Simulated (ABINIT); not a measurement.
K2S (Fm-3m), treated twice.

```xyz
3
Lattice="0.0000 3.6955 3.6955 3.6955 0.0000 3.6955 3.6955 3.6955 0.0000" Properties=species:S:1:pos:R:3 pbc="T T T"
K     1.8477    1.8477    1.8477
K     5.5432    5.5432    5.5432
S     0.0000    0.0000    0.0000
```

The cell and positions come from the Crystallography Open Database and are kept as given unless a step says otherwise.

The first (ABINIT, G0W0 on LDA, norm-conserving files, 2×2×2 mesh, 88 bands, screening to 122.5 eV, Godby-Needs plasmon pole) moved the gap on the mesh from 2.12 eV to 3.78 eV.

Q: What gap does the second give (ABINIT, one-shot COHSEX on LDA, norm-conserving files, 2×2×2 mesh, 88 bands, screening to 122.5 eV, static)?

5.26 eV, that is +1.48 eV from the first. The static limit lacks the factor Z and usually overshoots.

In the one-shot COHSEX run levels were corrected at 2 k points alone, so a gap called «on the mesh» is the least over those, and an edge elsewhere would be missed.

The 2×2×2 mesh is coarse for this cell, which bears on the long-range parts of exchange and screening.

Measured cost of this study's runs, whether or not they are used above (ABINIT, LDA, K2S, 3 atoms, k-mesh 2×2×2, cutoff 32 Ha), all on 1 thread of Arm Neoverse V1, shared host:

| run | bands | screening cutoff | frequencies | wall time |
| --- | --- | --- | --- | --- |
| states at fixed density | 96 | – | – | 57 s |
| screening | 88 | 4.5 Ha | plasmon pole | 19 s |
| G0W0 self-energy | 88 | 4.5 Ha | plasmon pole | 20 s |
| one-shot COHSEX self-energy | 88 | 4.5 Ha | – | 3.9 s |

Each time is that of one step. Some steps read the files of earlier runs, which need not all be listed here.

[Paths, hosts, dates, memory and timing lines, banners, echoed tables and standing remarks are left out of the program output.]

[Logs are printed without paths, hosts, clocks, repeated set-up lines and the standing remarks that a program may print on its own settings, such as how far it seeks lower states.]

[Runs of the session that timed out or met a known fault of the program may be left out.]

[Hosts, paths, dates, database ids (printed as entryN), source tags and the programs' standing remarks are cut or masked in the printed files.]

[G0W0 gaps are taken among the corrected bands and points alone; a level outside them can change the order at an edge.]

[Where the unnamed code stands beside ABINIT at settings called matched, ABINIT's density can come from a denser mesh and the files from another edition; pairs whose starting gaps differed by over 0.03 eV were left out, so agreement reads better than it is.]
